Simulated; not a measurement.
**Band gap of As2S3 (layers cut from the bulk crystal) from density functionals to GW**

Aim: the gap of As2S3 (layers cut from the bulk crystal) at several levels of theory on one structure, with the time that each takes.

Main program and level: unnamed code; density functionals, hybrids and G0W0, plane waves, PAW.

### 1. Starting point

The cell holds 10 atoms: 6 S and 4 As. Cell: a = 5.867 Å, b = 8.612 Å, c = 28.300 Å, α = 90.0°, β = 90.0°, γ = 90.0°. It derives from As2S3. Vacuum lies along c.

The structure was relaxed with PBE-D3(BJ). At the settings of the band run the largest force is still 0.06 eV/Å. The runs that relaxed it are not among those shown. The Coulomb interaction is cut off across the vacuum.

### 2. PBE on the 4×2×1 mesh

Levels along a band path, at the cheap level, show where the edges lie and whether the meshes to come will hold them.

This step: DFT, PBE, plane waves, PAW; PAW set soft_1.

The input, input.yaml:

```yaml
crystal:
  lattice:
    - [5.8670949069, -0.0055456999, 0.0]
    - [0.0131531213, 8.6120453409, 0.0]
    - [0.0, 0.0, 28.3]
  atoms:
    - { symbol: S, position: [0.3059733602, 0.7711506235, 0.4548372078] }
    - { symbol: S, position: [0.0618591144, 0.270539523, 0.4552225874] }
    - { symbol: As, position: [0.9578112768, 0.8769933328, 0.4720284003] }
    - { symbol: As, position: [0.4099828335, 0.376512334, 0.4722576908] }
    - { symbol: S, position: [0.8056826654, 0.6475102127, 0.4987652584] }
    - { symbol: S, position: [0.5620317576, 0.1475689086, 0.4995567702] }
    - { symbol: As, position: [0.4656035102, 0.7323182814, 0.5275858477] }
    - { symbol: As, position: [0.9030887977, 0.2315797138, 0.5280450247] }
    - { symbol: S, position: [0.0153490703, 0.9834420927, 0.5451627922] }
    - { symbol: S, position: [0.3521391439, 0.4848432675, 0.5451068032] }
  periodic: [true, true, false]
kpoints:
  mp_grid: { grid: [4, 2, 1] }
  band_path:
    path: [[0, 0, 0], [0.5, 0, 0], [0.5, 0.5, 0], [0, 0.5, 0], [0, 0, 0]]
    npoints: 10
hamiltonian:
  xc: pbe
  pseudopotentials: { kind: paw, paw: { folder: soft_1 } }
scf:
  occupations: { method: fermi_dirac, width: 0.02 }
  n_extra_bands: 7
output:
  eigenvalues: true
  forces: true
  stress: true
  write_density: true
  write_potential: true
  elf: true
  volumetric_format: npy
```

Started as:

```sh
$ dft run input.yaml --threads 4 --pin off --max-ram 17510MiB --backend cpu --events-out ev --progress --plain --runs-dir out
```

Numbers of over 12 decimals in the logs are rounded to 6 here.

Output:

```text
scf.n_extra_bands = 7 over 48 filled bands (N_el = 96.0): the run solves 55 bands
Engine: dft, aarch64-unknown-linux-gnu
Pseudopotentials: kind: paw
Pseudopotential: S, paw, valence charge 6, recommended cutoff 420 eV (normal), soft_1/S.paw
Pseudopotential: As, paw, valence charge 15, recommended cutoff 420 eV (normal), soft_1/As.paw
Functional definition: PBE
  parameter kappa = 0.804
  parameter beta = 0.066725
  exchange = pbe_x(kappa = kappa, mu = beta*pi^2/3)
  correlation = pbe_c(beta = beta)
Crystal: 10 atoms, lattice volume = 1429.936 Å³
Basis set: ecut = 420 eV, 27981 PW (Γ), exchange–correlation on 80×120×384 points (8 copies of the dense FFT grid, shifted against one another)
Bands: 55, of which v1, the nominal top of the filled ones, is band 48 counted from 1 (47 counted from 0)
Symmetry: 1 space group operations
Space group: P1 (ITA 1), of the structure as read, at distance tolerance 1.1e-4 Å
k-points: 6 of 8 (time reversal used)
Non-local potential: S, projectors of the file, l = 0: 2, l = 1: 2, l = 2: 1
Non-local potential: As, projectors of the file, l = 0: 2, l = 1: 2, l = 2: 3, l = 3: 1
PAW form: soft (Blöchl's): semilocal exchange-correlation on the pseudo side does not see the compensation charge
PAW one-centre angular grid: S, 110 points (default); XC on 64 Gauss nodes
PAW one-centre angular grid: As, 590 points (default); XC on 64 Gauss nodes
Initial density: superposition of atomic densities (neutral atoms: chi_scale 0, normalization atom)
Initial wavefunctions: pseudopotential atomic-orbital guess
Functional: x = pbe(κ = 0.804, μ = 0.219515), c = pbe(β = 0.066725)
SCF iter   1: F=—  HF=-24839.657139 eV  |F-HF|=—  |Δ(HF+E_count)|=         —  Δρ=1.69e-2  dr2=5.76e0  ethr=3.10e-3  ⟨swp⟩=10.7  Hψ=1732  notcnv=0
preconditioner: auto → Resta (q_TF=auto, 1.739 Å⁻¹)  ε∞=1.7  [insulator: Δε(μ)=2.775 eV  Ē_g=8.894 eV  σ=0.020 eV  W_gap=1.00  n_scr=132 (ndim 8)  ℏωp=7.3 eV  f_vac=0.784  D(μ)=0.00/eV (n_scr^D=0)  ε∞_Penn≈1.7  vacuum switching on, ρ_ref=5.7e-3 e/Å³]
SCF iter   2: F=—  HF=-24838.316632 eV  |F-HF|=—  |Δ(HF+E_count)|=    1.34e0  Δρ=7.81e-3  dr2=7.27e-1  ethr=3.10e-3  ⟨swp⟩=3.5  Hψ=602  notcnv=0  defer=16
SCF iter   3: F=—  HF=-24838.189223 eV  |F-HF|=—  |Δ(HF+E_count)|=   1.27e-1  Δρ=3.73e-3  dr2=1.35e-1  ethr=7.57e-4  ⟨swp⟩=3.8  Hψ=738  notcnv=0  defer=16
SCF iter   4: F=—  HF=-24838.182304 eV  |F-HF|=—  |Δ(HF+E_count)|=   6.92e-3  Δρ=1.46e-3  dr2=2.36e-2  ethr=1.40e-4  ⟨swp⟩=2.8  Hψ=483  notcnv=0  defer=16
SCF iter   5: F=—  HF=-24838.180498 eV  |F-HF|=—  |Δ(HF+E_count)|=   1.81e-3  Δρ=3.62e-4  dr2=5.87e-3  ethr=2.46e-5  ⟨swp⟩=3.7  Hψ=669  notcnv=0  defer=16
SCF iter   6: F=—  HF=-24838.179902 eV  |F-HF|=—  |Δ(HF+E_count)|=   5.96e-4  Δρ=1.16e-4  dr2=2.02e-4  ethr=6.11e-6  ⟨swp⟩=2.3  Hψ=459  notcnv=0  defer=16
SCF iter   7: F=—  HF=-24838.179979 eV  |F-HF|=—  |Δ(HF+E_count)|=   7.71e-5  Δρ=4.57e-5  dr2=3.39e-5  ethr=2.11e-7  ⟨swp⟩=3.0  Hψ=606  notcnv=0  defer=16
SCF iter   8: F=—  HF=-24838.179957 eV  |F-HF|=—  |Δ(HF+E_count)|=   2.18e-5  Δρ=1.55e-5  dr2=3.55e-6  ethr=3.53e-8  ⟨swp⟩=3.5  Hψ=627  notcnv=0  defer=16
SCF iter   9: F=—  HF=-24838.179958 eV  |F-HF|=—  |Δ(HF+E_count)|=   1.62e-6  Δρ=4.89e-6  dr2=5.99e-7  ethr=3.70e-9  ⟨swp⟩=2.7  Hψ=615  notcnv=0  defer=16
SCF iter  10: F=-24838.179959 eV  HF=-24838.179958 eV  |F-HF|=5.71e-9  |Δ(HF+E_count)|=   2.97e-8  Δρ=2.02e-6  dr2=6.78e-8  ethr=1.04e-10  ⟨swp⟩=24.2  Hψ=3712  notcnv=0
SCF 1 converged in 10 iterations: F = -24838.179959 eV  dr2 = 6.78e-8
[...]
NSCF: frozen V_eff on 41 k-points
WARN: The output density's exchange-correlation potential varies sharply where the density is thin. Do not read a vacuum level from v_tot or v_xc, or from such a field of the output density. On a cell that repeats whose density bears no net charge and no dipole along the vacuum's axis use v_es (v_loc + v_h of the components); under efield.dipole_correction with no amplitude use v_es + v_field, which holds any externa [...]
SCF converged after 10 iterations
Free energy (F): -24838.179959 eV
Harris-Foulkes:  -24838.179958 eV  (|F-HF|=5.71e-9)
Internal energy: -24838.179959 eV  (E = F + TS)
E sigma→0 (E₀):  -24838.179959 eV
Fermi energy:    -4.524919 eV
--- Per-component energies (eV) ---
  E_band       = -2286.456776
  E_kinetic    = 1010.217919
  E_local      = -108149.244201  (includes V_loc(G=0)·N_el)
  E_nonlocal   = -1360.388230
  E_hartree    = 53752.141807
  E_xc         = -807.806591
  E_vxc        = -780.887397  (∫ρ·V_xc dr)
  E_paw        = -11706.537030  (= ΣΔE_a)
  E_vpaw       = -510.442673  (= ΣTr[D̂ρ^β])
  E_aug_tail   = -0.000027  (compensation charges beyond the density's cutoff)
  E_ewald      = 42423.436395
  E_smearing   = -0.000000  (= −TS)
  E_closure    = -0.000000  (closes the sum)
  Σ components = -24838.179959   (vs F -24838.179959, Δ=0.00e0)
--- Forces (eV/Å), atoms counted from 1 ---
  atom   1  S     -0.00837297    -0.00187710    -0.05769434
  atom   2  S      0.00819384    -0.00100784    -0.05840406
  atom   3  As     0.00348840    -0.00466901    -0.03515779
  atom   4  As    -0.00322277    -0.00559835    -0.03405808
  atom   5  S     -0.01909191     0.01875194    -0.00156170
  atom   6  S      0.01954231     0.01994005    -0.00277309
  atom   7  As     0.00132565    -0.01666818     0.03569164
  atom   8  As    -0.00270324    -0.01773423     0.03595722
  atom   9  S     -0.00886878     0.00443632     0.05915330
  atom  10  S      0.00971149     0.00434001     0.05883296
  max |Σ_I F_I| component: 8.64e-5 eV/Å
--- 2D stress c σ (N/m, compression-positive) ---
        0.635229      -0.000160       0.000000
       -0.000160       0.637699       0.000000
        0.000000       0.000000       0.000000
  P = ½ c Tr σ = 0.6365 N/m
--- Band table (eV; the first three rows and the last of 6) ---
  k-point 0: bands = [... 44 lower, -6.6354, -6.4013, -5.9744, -5.7945, -3.1892, -2.9991, -2.7900, -2.6526, ... 3 higher]
  k-point 1: bands = [... 44 lower, -6.2229, -6.2184, -5.9322, -5.9266, -3.1342, -3.1266, -2.7918, -2.7866, ... 3 higher]
  k-point 2: bands = [... 44 lower, -6.6548, -6.3075, -6.0230, -5.6252, -3.2968, -3.0603, -2.8771, -2.5701, ... 3 higher]
  k-point 5: bands = [... 44 lower, -6.6154, -6.6148, -6.0162, -6.0124, -3.2999, -3.2945, -2.9448, -2.9419, ... 3 higher]
```

The job ended after 70 s (4 threads of Arm Neoverse V1, shared host; peak memory 3.3 GiB; 4.5 min of CPU time).

This step gave:

- filled bands: 48
- gap: 2.175 eV
- valence top at: k = (0.300, 0.000, 0.000)
- conduction bottom at: X
- least direct gap: 2.210 eV
- cell height: 28.3 Å
- thickness between outer atoms: 2.556 Å
- ionisation potential (top face): 5.604 eV
- electron affinity (top face): 3.429 eV

The gap is indirect, with the least direct gap 0.03 eV higher.

### 3. r2SCAN on the 4×2×1 mesh

r2SCAN sits between gradient functionals and hybrids in what it does to gaps, at little more than semilocal cost.

This step: DFT, r2SCAN, plane waves, PAW; PAW set soft_1.

input.yaml: that of step 2 with these lines changed.

```diff
@@ -20,9 +20,14 @@
   band_path:
-    path: [[0, 0, 0], [0.5, 0, 0], [0.5, 0.5, 0], [0, 0.5, 0], [0, 0, 0]]
-    npoints: 10
+    path:
+      - [0.0, 0.0, 0.0]
+      - [0.5, 0.0, 0.0]
+      - [0.5, 0.5, 0.0]
+      - [0.0, 0.5, 0.0]
+      - [0.3, 0.0, 0.0]
+    npoints: 1
 hamiltonian:
-  xc: pbe
+  xc: r2scan
   pseudopotentials: { kind: paw, paw: { folder: soft_1 } }
 scf:
-  occupations: { method: fermi_dirac, width: 0.02 }
+  occupations: { method: fixed }
   n_extra_bands: 7
@@ -32,5 +37 @@
   stress: true
-  write_density: true
-  write_potential: true
-  elf: true
-  volumetric_format: npy
```

Output:

```text
[...]
Crystal: 10 atoms, lattice volume = 1429.936 Å³
Basis set: ecut = 500 eV, 36267 PW (Γ), exchange–correlation on 180×256×864 points (64 copies of the dense FFT grid, shifted against one another)
Bands: 55, of which v1, the nominal top of the filled ones, is band 48 counted from 1 (47 counted from 0)
[... 1 set-up line as in the run before ...]
[...]
k-points: 6 of 8 (time reversal used)
[...]
SCF iter   1: F=—  HF=-24895.253291 eV  |F-HF|=—  |Δ(HF+E_count)|=         —  Δρ=1.62e-2  dr2=4.74e0  dr2_τ=1.33e-1  ethr=3.10e-3  ⟨swp⟩=7.8  Hψ=1470  notcnv=0  defer=28
[...]
SCF iter  10: F=-24894.565490 eV  HF=-24894.565490 eV  |F-HF|=4.94e-8  |Δ(HF+E_count)|=   1.49e-8  Δρ=1.53e-6  dr2=5.32e-8  dr2_τ=2.52e-9  ethr=1.04e-10  ⟨swp⟩=18.7  Hψ=2155  notcnv=0
SCF 1 converged in 10 iterations: F = -24894.565490 eV  dr2 = 5.32e-8
[...]
atom   5  S     -0.10366437     0.30092233     0.01555895
  atom   6  S      0.10461601     0.30093148     0.01050161
  atom   7  As     0.06652333    -0.28233572    -0.22048306
  atom   8  As    -0.07007183    -0.28184947    -0.22053163
  atom   9  S     -0.10793804     0.14580668    -0.26142570
  atom  10  S      0.11098077     0.14354221    -0.26221772
  max |Σ_I F_I| component: 5.42e-5 eV/Å
--- 2D stress c σ (N/m, compression-positive) ---
       -0.217534      -0.000243       0.000000
       -0.000243      -0.196632       0.000000
        0.000000       0.000000       0.000000
  P = ½ c Tr σ = -0.2071 N/m
--- Band table (eV; the first three rows and the last of 6) ---
  k-point 0: bands = [... 44 lower, -6.9259, -6.6803, -6.2369, -6.0350, -3.1335, -2.9548, -2.7588, -2.5655, ... 3 higher]
  k-point 1: bands = [... 44 lower, -6.5021, -6.4973, -6.1871, -6.1813, -3.0801, -3.0716, -2.7146, -2.7091, ... 3 higher]
  k-point 2: bands = [... 44 lower, -6.9471, -6.5827, -6.2958, -5.8726, -3.2434, -3.0061, -2.7960, -2.5136, ... 3 higher]
  k-point 5: bands = [... 44 lower, -6.9026, -6.9018, -6.2814, -6.2778, -3.2353, -3.2295, -2.8931, -2.8897, ... 3 higher]
[key lines of the parts left out:]
SCF converged after 10 iterations
Free energy (F): -24894.565490 eV
Fermi energy:    -5.872577 eV
```

Wall time 61 s (4 threads); peak memory 3.9 GiB; 4 min of CPU time.

This step gave:

- gap: 2.467 eV
- valence top at: k = (0.300, 0.000, 0.000)
- conduction bottom at: X
- least direct gap: 2.501 eV
- cell height: 28.30 Å
- thickness between outer atoms: 2.556 Å
- ionisation potential (top face): 5.851 eV
- electron affinity (top face): 3.383 eV

The gap stands +0.29 eV against PBE.

### 4. HSE06 on the 2×2×1 mesh

The screened hybrid is the usual rung above semilocal functionals: a quarter of exact exchange, cut off beyond a few ångström.

This step: DFT, HSE06, plane waves, PAW; PAW set soft_1.

input.yaml: that of step 3 with these lines changed.

```diff
@@ -18,3 +18,3 @@
 kpoints:
-  mp_grid: { grid: [4, 2, 1] }
+  mp_grid: { grid: [2, 2, 1] }
   band_path:
@@ -28,3 +28,3 @@
 hamiltonian:
-  xc: r2scan
+  xc: hse06
   pseudopotentials: { kind: paw, paw: { folder: soft_1 } }
@@ -33,5 +33,4 @@
   n_extra_bands: 7
+  convergence: { dr2_threshold: 1.0e-10 }
 output:
   eigenvalues: true
-  forces: true
-  stress: true
```

Output:

```text
[...]
davidson cushion auto → on  (no smearing: the cushion is to keep the highest requested band from converging to the state above it; pin scf.eigensolver.cushion to override)
Crystal: 10 atoms, lattice volume = 1429.936 Å³
Basis set: ecut = 420 eV, 27981 PW (Γ)
Bands: 55, of which v1, the nominal top of the filled ones, is band 48 counted from 1 (47 counted from 0)
[... 1 set-up line as in the run before ...]
[...]
k-points: 4
[...]
--- Band table (eV) ---
  k-point 0: bands = [... 44 lower, -7.3863, -7.1188, -6.6468, -6.3948, -2.8618, -2.6797, -2.4304, -2.2455, ... 3 higher]
  k-point 1: bands = [... 44 lower, -6.8929, -6.8879, -6.5654, -6.5586, -2.8063, -2.7978, -2.4223, -2.4163, ... 3 higher]
  k-point 2: bands = [... 44 lower, -7.3384, -7.0945, -6.7387, -6.3048, -3.0946, -2.7314, -2.5708, -2.2093, ... 3 higher]
  k-point 3: bands = [... 44 lower, -7.3206, -7.3176, -6.7138, -6.7108, -2.9663, -2.9611, -2.5944, -2.5910, ... 3 higher]
  the weakly bound empty levels are not read free of the cell's end (exact_exchange)
[key lines of the parts left out:]
Free energy (F): -24845.550230 eV
Fermi energy:    -6.304837 eV
```

Elapsed: 5 min, on 4 threads; peak memory 2.9 GiB; 19 min of CPU time.

Numbers from this step:

```yaml
gap: 3.165 eV
valence_top_at: k = (0.300, 0.000, 0.000)
conduction_bottom_at: X
least_direct_gap: 3.210 eV
ionisation_potential_top_face: 6.248 eV
electron_affinity_top_face: 3.083 eV
```

The gap stands +0.99 eV against PBE.

### 5. PBE0 on the 2×2×1 mesh

PBE0 keeps its quarter of exact exchange at all distances, which suits crystals with ε∞ near 4 best.

This step: DFT, PBE0, plane waves, PAW; PAW set soft_1.

input.yaml: that of step 4 with these lines changed.

```diff
@@ -28,3 +28,3 @@
 hamiltonian:
-  xc: hse06
+  xc: pbe0
   pseudopotentials: { kind: paw, paw: { folder: soft_1 } }
@@ -33,3 +33,2 @@
   n_extra_bands: 7
-  convergence: { dr2_threshold: 1.0e-10 }
 output:
```

Output:

```text
[...]
Crystal: 10 atoms, lattice volume = 1429.936 Å³
Basis set: ecut = 420 eV, 27981 PW (Γ)
Bands: 55, of which v1, the nominal top of the filled ones, is band 48 counted from 1 (47 counted from 0)
[... 1 set-up line as in the run before ...]
[...]
k-points: 4
[...]
SCF iter   8: F=-24838.222903 eV  HF=-24838.222917 eV  |F-HF|=1.45e-5  |Δ(HF+E_count)|=   5.33e-5  Δρ=5.80e-5  dr2=2.74e-5  ethr=5.49e-7  ⟨swp⟩=4.0  Hψ=692  notcnv=0
[...]
--- Band table (eV) ---
  k-point 0: bands = [... 44 lower, -7.7719, -7.5051, -7.0259, -6.7662, -2.5042, -2.3218, -2.0674, -1.8869, ... 3 higher]
  k-point 1: bands = [... 44 lower, -7.2668, -7.2617, -6.9398, -6.9328, -2.4517, -2.4431, -2.0585, -2.0526, ... 3 higher]
  k-point 2: bands = [... 44 lower, -7.7180, -7.4657, -7.1186, -6.6802, -2.7339, -2.3773, -2.2136, -1.8459, ... 3 higher]
  k-point 3: bands = [... 44 lower, -7.7031, -7.7000, -7.0950, -7.0920, -2.6128, -2.6078, -2.2322, -2.2288, ... 3 higher]
  the weakly bound empty levels are not read free of the cell's end (exact_exchange)
[key lines of the parts left out:]
Free energy (F): -24846.583013 eV
Fermi energy:    -6.680240 eV
```

It took 4.9 min on 4 threads; peak memory 3.1 GiB.

This step gave:

| Quantity | Value |
| --- | --- |
| gap | 3.890 eV |
| valence top at | k = (0.300, 0.000, 0.000) |
| conduction bottom at | X |
| least direct gap | 3.946 eV |
| ionisation potential (top face) | 6.612 eV |
| electron affinity (top face) | 2.722 eV |

The gap stands +1.72 eV against PBE.

### 6. G0W0@PBE, 2×2×1 mesh, 980 empty bands, screening to 45 eV, PAW set soft_1 files

Now the one-shot GW correction: screening in the RPA, then the self-energy of the levels asked for. This step takes PAW set soft_1 files.

This step: G0W0 on PBE, plane waves, PAW; PAW set soft_1.

input.yaml: that of step 5 with these lines changed.

```diff
@@ -19,12 +19,4 @@
   mp_grid: { grid: [2, 2, 1] }
-  band_path:
-    path:
-      - [0.0, 0.0, 0.0]
-      - [0.5, 0.0, 0.0]
-      - [0.5, 0.5, 0.0]
-      - [0.0, 0.5, 0.0]
-      - [0.3, 0.0, 0.0]
-    npoints: 1
 hamiltonian:
-  xc: pbe0
+  xc: pbe
   pseudopotentials: { kind: paw, paw: { folder: soft_1 } }
@@ -32,4 +24,8 @@
   occupations: { method: fixed }
-  n_extra_bands: 7
-output:
-  eigenvalues: true
+  convergence: { dr2_threshold: 1.0e-10 }
+gw:
+  n_empty_bands: 980
+  ecut_chi: 45.0
+  qp_bands: [v3, c3]
+  qp_kpoints: band_edges
+  screening: { model: contour_deformation }
```

Output:

```text
[...]
Crystal: 10 atoms, lattice volume = 1429.936 Å³
Basis set: ecut = 420 eV, 27981 PW (Γ)
Bands: 58, of which v1, the nominal top of the filled ones, is band 48 counted from 1 (47 counted from 0)
[... 1 set-up line as in the run before ...]
[...]
k-points: 4
[...]
1    47     -5.9358   -17.5657     2.1301   -14.8730  0.7357    -6.5071    -6.4984  root
[...]
3    48     -6.0158   -17.7694     2.3695   -14.8025  0.7290    -6.6238    -6.6131  root
     3    49     -3.3026    -9.1149    -3.0625   -13.2352  0.7662    -2.2158    -2.2448  root
     3    50     -3.2972    -9.1286    -3.0620   -13.2488  0.7661    -2.2100    -2.2390  root
     3    51     -2.9476    -8.6914    -3.1889   -12.9305  0.7608    -1.8665    -1.8974  root
[key lines of the parts left out:]
SCF converged after 14 iterations
Free energy (F): -24838.227739 eV
Fermi energy:    -5.654421 eV
```

It took 14 min on 4 threads; peak memory 10 GiB.

Numbers from this step:

| Item | Value |
| --- | --- |
| bands summed | 1028 |
| plane waves in the screening matrix | 993 |
| G0W0 gap on the mesh | 3.831 eV |
| k of the valence top | -0.5, 0, 0 |
| k of the conduction bottom | -0.5, 0, 0 |
| starting gap on the mesh | 2.211 eV |
| least direct G0W0 gap on the computed points | 3.831 eV |

The gap on the mesh goes from 2.21 eV to 3.83 eV, a correction of +1.62 eV. Between the two edge states, bare exchange in place of the xc potential would open the gap by 6.90 eV, and correlation takes back 5.28 eV. The start differs from the 2.18 eV found before because this mesh misses an edge.

### 7. All levels together

Times are wall times on 4 threads of Arm Neoverse V1, shared host, good to a factor of about two. G0W0 rows are gaps on the mesh, lowered by the amount that the mesh misses the start's edges, a rough step that assumes the same correction there, and left as they are where G0W0 moved an edge. Each GW time includes its own self-consistent start, and the row with a band path holds that path's cost.

```
   level   mesh  empty bands, cutoff  gap (eV)  least direct gap (eV)     time
     PBE  4×2×1                    -      2.18                   2.21     70 s
  r2SCAN  4×2×1                    -      2.47                   2.50     61 s
   HSE06  2×2×1                    -      3.16                   3.21    5 min
    PBE0  2×2×1                    -      3.89                   3.95  4.9 min
G0W0@PBE  2×2×1           980, 45 eV      3.80                      -   14 min
```

### 8. Outcome

```json
{
  "PBE": "2.18 eV",
  "r2SCAN": "2.47 eV",
  "HSE06": "3.16 eV",
  "PBE0": "3.89 eV",
  "G0W0@PBE": "3.80 eV (1028 bands)",
  "how G0W0 is read": "gap on the mesh, lowered by the amount that the mesh misses the start's edges, a rough step that assumes the same correction there",
  "known limits": "not at the basis limit; coarse mesh for a sheet; no spin-orbit coupling"
}
```

The lowest rung within 0.25 eV of G0W0@PBE is PBE0 (3.89 eV). Of the functionals, PBE0 lies nearest G0W0@PBE (+0.09 eV), at 0.35 times its time. PBE0 lies 0.73 eV above HSE06, from the long-range exchange that HSE06 screens away. Bands and cutoff are finite, so the gap is not at the basis limit. The miss can reach some tenths of an eV and take either sign; the mesh is an error of its own. Mesh or cutoff lie under what a gap needs, so these runs test behaviour and cost; their gaps are not to be quoted. The mesh in the plane is coarse for a sheet; gap and any exciton binding can still move on denser ones. The many-body steps are scalar-relativistic: spin-orbit coupling is not in them.

[Paths, hosts, dates, memory and timing lines, banners, echoed tables and standing remarks are left out of the program output.]

[Logs are printed without paths, hosts, clocks, repeated set-up lines and the standing remarks that a program may print on its own settings, such as how far it seeks lower states.]

[Runs of the session that timed out or met a known fault of the program may be left out.]

[Cells called generated may have been cut or substituted from an entry of the Crystallography Open Database or the Materials Project.]

[Hosts, paths, dates, database ids (printed as entryN), source tags and the programs' standing remarks are cut or masked in the printed files.]
